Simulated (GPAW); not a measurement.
## Dielectric function and optical constants of Si2W

Aim: the dielectric function of Si2W, and the optical constants that follow from it.

Calculated with GPAW 26.7.0; DFT, LDA, plane-wave PAW (GPAW data sets), scalar-relativistic, RPA, optical limit.

Report form: the programs' logs are mostly left out.

**1. The structure**

Symmetry: I4/mmm, No. 139, tetragonal system. Conventional cell: a = 3.214 Å, b = 3.214 Å, c = 7.830 Å, α = 90.00°, β = 90.00°, γ = 90.00°. W has 10 Si at 2.62 Å nearest. Si has 5 Si at 2.59 to 2.63 Å and 5 W at 2.62 Å nearest. Farther neighbours are not listed.

Structure file:

```cif
data_structure
_symmetry_space_group_name_H-M 'I4/mmm'
_symmetry_Int_Tables_number 139
_cell_length_a 3.2138
_cell_length_b 3.2138
_cell_length_c 7.8299
_cell_angle_alpha 90.000
_cell_angle_beta 90.000
_cell_angle_gamma 90.000
_cell_volume 80.87
loop_
_atom_site_label
_atom_site_type_symbol
_atom_site_symmetry_multiplicity
_atom_site_Wyckoff_symbol
_atom_site_fract_x
_atom_site_fract_y
_atom_site_fract_z
_atom_site_occupancy
W1 W 2 a 0.00000 0.00000 0.00000 1
Si1 Si 4 e 0.50000 0.50000 0.16530 1
```

**2. Ground state**

The self-consistent density comes first; it also tells whether there is a gap, which decides the occupations and the need for a Drude term.

This step: DFT, LDA, plane-wave PAW (GPAW data sets), scalar-relativistic, ground state (GPAW 26.7.0).

gs.py reads:

```python
from ase import Atoms
from ase.dft.bandgap import bandgap
from gpaw import GPAW, PW, FermiDirac

atoms = Atoms(['W', 'Si', 'Si'],
              cell=[[-1.606900000000, 1.606900000000, 3.914950000000],
                    [1.606900000000, -1.606900000000, 3.914950000000],
                    [1.606900000000, 1.606900000000, -3.914950000000]],
              scaled_positions=[[0.000000000000, 0.000000000000, 0.000000000000],
                                [0.665300000000, 0.665300000000, 0.000000000000],
                                [0.334700000000, 0.334700000000, 0.000000000000]],
              pbc=[True, True, True])
atoms.calc = GPAW(mode=PW(500), xc='LDA', kpts={'size': (10, 10, 10), 'gamma': True},
                  occupations=FermiDirac(0.05), maxiter=150, txt='gs.txt')
print('energy (eV)', atoms.get_potential_energy())
print('Fermi level (eV)', atoms.calc.get_fermi_level())
print('valence electrons', atoms.calc.get_number_of_electrons())
print('gap (eV)', bandgap(atoms.calc, output=None)[0])
print('direct gap (eV)', bandgap(atoms.calc, direct=True, output=None)[0])
atoms.calc.write('gs.gpw')
```

Started as:

```console
$ OMP_NUM_THREADS=1 python gs.py
```

Wall time 47 s (1 thread of Arm Neoverse V1, shared host); peak memory 0.19 GiB.

Numbers from this step:

- energy: -25.96 eV
- Fermi energy: 12.40 eV
- electrons: 22

There are states at the Fermi level within the smearing, so the occupations stay smeared and the carriers get a Drude term.

**3. Bands for the response**

The response needs many more empty bands than the density does.

This step: DFT, LDA, plane-wave PAW (GPAW data sets), scalar-relativistic, bands at fixed density (GPAW 26.7.0).

nscf.py reads:

```python
from ase.dft.bandgap import bandgap
from gpaw import GPAW, FermiDirac

calc = GPAW('gs.gpw').fixed_density(kpts={'size': (13, 13, 13), 'gamma': True}, nbands=49, convergence={'bands': 43},
                                    occupations=FermiDirac(0.05), txt='nscf.txt')
print('gap (eV)', bandgap(calc, output=None)[0])
print('direct gap (eV)', bandgap(calc, direct=True, output=None)[0])
print('top band over the Fermi level (eV)', min(calc.get_eigenvalues(kpt=k)[42] for k in range(len(calc.get_ibz_k_points()))) - calc.get_fermi_level())
calc.write('full.gpw', mode='all')
```

Started as:

```console
$ OMP_NUM_THREADS=1 python nscf.py
```

It took 5.1 min on 1 thread; peak memory 0.37 GiB.

**4. Dielectric function, RPA**

Local fields let the induced charge screen the field inside the cell, which as a rule lowers ε, most along directions where the density is uneven.

This step: DFT, LDA, plane-wave PAW (GPAW data sets), scalar-relativistic, RPA, optical limit (GPAW 26.7.0).

df.py reads:

```python
from gpaw.response.df import DielectricFunction

df = DielectricFunction('full.gpw', frequencies={'type': 'nonlinear', 'domega0': 0.03, 'omega2': 8},
                        ecut=50,
                        eta=0.15,
                        nbands=43,
                        rate=0.05,
                        txt='df.txt')
for direction in ['x', 'z']:
    df.get_dielectric_function(xc='RPA', direction=direction, filename=f'df_{direction}.csv')
```

Started as:

```console
$ OMP_NUM_THREADS=1 python df.py
```

Wall time 62 s (1 thread); peak memory 0.27 GiB.

Some rows of df_x.csv (energy; Re and Im without local fields; Re and Im with them):

```text
0.000000, 1000.370254, 0.000000, 999.880446, 0.000000
0.460735, 10.435313, 4.313268, 9.944256, 4.271074
0.943989, 18.807629, 2.409977, 18.316578, 2.386419
1.451455, 20.805928, 5.053136, 20.212061, 4.979237
1.984998, 23.504434, 6.848376, 22.604403, 6.511663
2.546682, 22.318405, 14.008773, 21.763457, 12.936869
3.138794, 18.429956, 15.492884, 18.563414, 14.506999
3.763875, 18.709362, 22.752837, 19.355394, 21.901394
4.424758, 9.599639, 23.136563, 10.195766, 23.023345
5.124608, 1.153998, 26.995262, 1.679733, 27.233807
5.866977, -4.574731, 20.797297, -4.457060, 20.881258
6.655862, -10.273302, 15.658522, -10.189863, 15.940348
7.495775, -9.374036, 8.209111, -9.424186, 8.376450
8.391833, -6.799166, 4.895026, -6.938144, 4.960565
9.349861, -5.225362, 3.662829, -5.310559, 3.635564
10.376517, -4.331058, 2.004609, -4.374886, 1.988279
11.479449, -3.128128, 1.444244, -3.159271, 1.421472
12.667487, -2.356442, 1.034164, -2.380072, 1.018885
13.950874, -1.853610, 0.728509, -1.875165, 0.726409
```

Sum at mesh points, not converged in k. The Im ε by photon energy; read off at these points:

```
photon energy (eV)  E ∥ x  E ∥ z
              0.50   4.06   7.96
              1.00   2.66   2.81
              1.50   5.16   6.73
              2.00   6.63   14.9
              2.50   12.6   30.2
              2.86   15.6   35.9
              3.00   14.4   33.3
              3.50   16.4   21.5
              4.00   25.0   19.7
              4.50   23.6   19.7
              5.00   27.2   19.4
              5.08   27.3   19.0
              5.50   22.5   16.9
              6.00   20.1   17.2
              6.50   17.7   16.9
              7.00   12.4   15.6
              7.50   8.35   10.3
              8.00   6.14   7.22
              8.50   4.78   5.03
              9.00   3.63   3.73
              9.50   3.34   2.88
             10.00   2.75   2.26
             10.50   1.94   1.53
             11.00   1.71   1.41
             11.50   1.42   1.05
             12.00   1.37  0.919
             12.50   1.06  0.791
             13.00  0.966  0.656
             13.50  0.874  0.599
```

Values under 1 per cm are given as 1; sum at mesh points, not converged in k. Absorption coefficient against photon energy:

```
photon energy (eV)  E ∥ x (1/cm)  E ∥ z (1/cm)
               0.5         29801         1.8e5
               1.0         30897         33146
               1.5         86417         92239
               2.0         1.4e5         2.5e5
               2.5         3.3e5         6.7e5
               3.0         4.8e5         1.1e6
               3.5         6.0e5         1.1e6
               4.0         1.1e6         1.2e6
               4.5         1.3e6         1.3e6
               5.0         1.7e6         1.6e6
               5.5         2.0e6         1.7e6
               6.0         2.2e6         2.0e6
               6.5         2.5e6         2.2e6
               7.0         2.6e6         2.6e6
               7.5         2.5e6         2.7e6
               8.0         2.4e6         2.6e6
               8.5         2.4e6         2.6e6
               9.0         2.3e6         2.5e6
               9.5         2.3e6         2.4e6
              10.0         2.4e6         2.4e6
              10.5         2.2e6         2.3e6
              11.0         2.2e6         2.3e6
              11.5         2.1e6         2.2e6
              12.0         2.1e6         2.1e6
              12.5         2.0e6         2.1e6
              13.0         2.0e6         2.0e6
              13.5         2.0e6         2.0e6
```

Sum at mesh points, not converged in k. Table of Im ε, E ∥ x by photon energy; read off at these points:

```
photon energy (eV)  without local fields  with local fields
              0.50                  4.11               4.06
              1.00                  2.68               2.66
              1.50                  5.23               5.16
              2.00                  6.98               6.63
              2.50                  13.7               12.6
              3.00                  15.5               14.4
              3.50                  17.3               16.4
              4.00                  25.5               25.0
              4.50                  23.6               23.6
              5.00                  27.1               27.2
              5.08                  27.2               27.3
              5.50                  22.3               22.5
              6.00                  20.1               20.1
              6.50                  17.5               17.7
              7.00                  12.2               12.4
              7.50                  8.18               8.35
              8.00                  6.00               6.14
              8.50                  4.73               4.78
              9.00                  3.63               3.63
              9.50                  3.37               3.34
             10.00                  2.77               2.75
             10.50                  1.96               1.94
             11.00                  1.74               1.71
             11.50                  1.44               1.42
             12.00                  1.39               1.37
             12.50                  1.08               1.06
             13.00                 0.991              0.966
             13.50                 0.895              0.874
```

Sum at mesh points, not converged in k. Table of reflectivity at normal incidence by photon energy; read off at these points:

```
photon energy (eV)  E ∥ x (%)  E ∥ z (%)
             0.500       31.5       72.5
             0.750       36.1       28.5
             1.000       39.5       39.5
             1.250       41.1       44.1
             1.500       41.4       47.4
             1.750       41.8       50.1
             2.000       43.8       51.6
             2.250       46.0       55.3
             2.500       46.1       56.1
             2.750       46.9       57.9
             3.000       45.4       58.7
             3.250       45.9       56.7
             3.500       47.6       52.5
             3.750       50.7       51.1
             4.000       52.5       50.8
             4.250       52.2       48.8
             4.500       51.8       50.0
             4.750       53.6       53.5
             5.000       56.2       53.5
             5.250       58.4       54.0
             5.500       57.4       51.7
             5.750       58.4       54.4
             6.000       59.6       55.4
             6.250       60.1       54.4
             6.500       62.9       56.5
             6.750       66.1       60.3
             7.000       66.6       62.7
             7.250       68.4       67.4
             7.500       68.7       68.8
             7.750       69.2       70.0
             8.000       68.3       69.3
             8.250       69.1       71.2
             8.500       68.3       72.6
             8.750       68.2       73.0
             8.895       69.5       73.1
             9.000       68.9       72.8
             9.250       65.9       73.3
             9.500       67.2       74.2
             9.750       65.9       75.0
            10.000       70.2       75.4
            10.250       72.5       77.4
            10.306       72.7       78.0
            10.376       72.4       78.5
            10.500       71.3       78.1
            10.750       69.7       75.5
            11.000       70.4       76.7
            11.250       70.8       78.2
            11.500       70.1       78.2
            11.750       68.7       77.9
            12.000       68.3       77.2
            12.250       71.0       77.3
            12.500       69.9       76.8
            12.750       69.1       77.3
            13.000       68.6       77.3
            13.250       69.2       75.9
            13.500       67.7       76.8
            13.750       68.5       77.6
```

The loss function −Im 1/ε at q → 0 has structure finer than the step of the table below, so its rows give means over 0.5 eV, whole bins alone (the curve runs from 0.305 to 14.0 eV). Peaks (eV: height): E ∥ x 0.34: 0.130, 13.60: 0.189; E ∥ z 0.59: 0.184, 13.34: 0.134.

Sum at mesh points, not converged in k. Loss function −Im 1/ε at q → 0 against energy loss; means over each step:

```
energy loss (eV)    E ∥ x    E ∥ z
             1.0  0.00827   0.0106
             1.5   0.0115  0.00826
             2.0   0.0120   0.0122
             2.5   0.0193   0.0190
             3.0   0.0258   0.0288
             3.5   0.0247   0.0442
             4.0   0.0298   0.0500
             4.5   0.0360   0.0481
             5.0   0.0363   0.0505
             5.5   0.0431   0.0565
             6.0   0.0466   0.0569
             6.5   0.0459   0.0549
             7.0   0.0479   0.0493
             7.5   0.0530   0.0481
             8.0   0.0612   0.0540
             8.5   0.0698   0.0553
             9.0   0.0792   0.0614
             9.5   0.0903   0.0635
            10.0   0.0846   0.0660
            10.5   0.0931   0.0692
            11.0    0.106   0.0783
            11.5    0.119   0.0820
            12.0    0.134   0.0945
            12.5    0.144    0.108
            13.0    0.165    0.118
            13.5    0.184    0.131
```

From ε follow the optical constants at some laser and lamp lines:

```
wavelength (nm)   n x    k x  R (%) x   1/α x   n z    k z  R (%) z   1/α z
           1550  4.06  0.307     36.8  402 nm  3.52  0.420     31.6  294 nm
            800  4.54  0.588     41.5  108 nm  5.39  0.693     47.8   92 nm
            633  4.79  0.658     43.5   77 nm  5.74  1.245     51.1   40 nm
            405  4.57  1.570     45.4   21 nm  4.40  3.655     58.6  8.8 nm
            365  4.70  1.644     46.6   18 nm  3.58  3.221     54.3  9.0 nm
            308  4.63  2.707     52.6  9.1 nm  3.41  2.864     50.7  8.6 nm
            193  2.45  3.717     61.9  4.1 nm  2.58  3.267     56.1  4.7 nm
```

A polished face would reflect 50 % of daylight and look light grey (CIE x = 0.306, y = 0.325 under D65).

**5. Results**

What this shows: At this level (LDA, RPA) Si2W is a metal. The mesh is too coarse to trust the carriers' weight, the reflectivity or the colour to better than tens of per cent. A polished face would reflect 50 % of daylight and look light grey (CIE x = 0.306, y = 0.325 under D65). The carriers' damping of 0.05 eV is typed, not computed; it shapes the response at the lowest energies. Spin-orbit coupling is left out although heavy atoms are present. In this version of GPAW the matrix elements of the optical limit are incomplete, which can lower ε − 1 by up to a tenth where first-row anions or d states rule, and shift it by more in d metals. GPAW's carrier term has the form −ωp²/(ω + i·rate)², which damps like twice the rate and fails at low energy, so the curves leave the lowest energies out. The sum runs over mesh points 0.21 Å⁻¹ apart with no interpolation, so peaks are partly noise of the mesh, and the Drude plasma energy, a sum over the Fermi surface, isn't converged.

[Machine, clock and banner lines and Python warnings are left out of the logs.]

[Logs are printed without paths, hosts, clocks, repeated set-up lines and the standing remarks that a program may print on its own settings, such as how far it seeks lower states.]

[Hosts, paths, dates, database ids (printed as entryN), source tags and the programs' standing remarks are cut or masked in the printed files.]
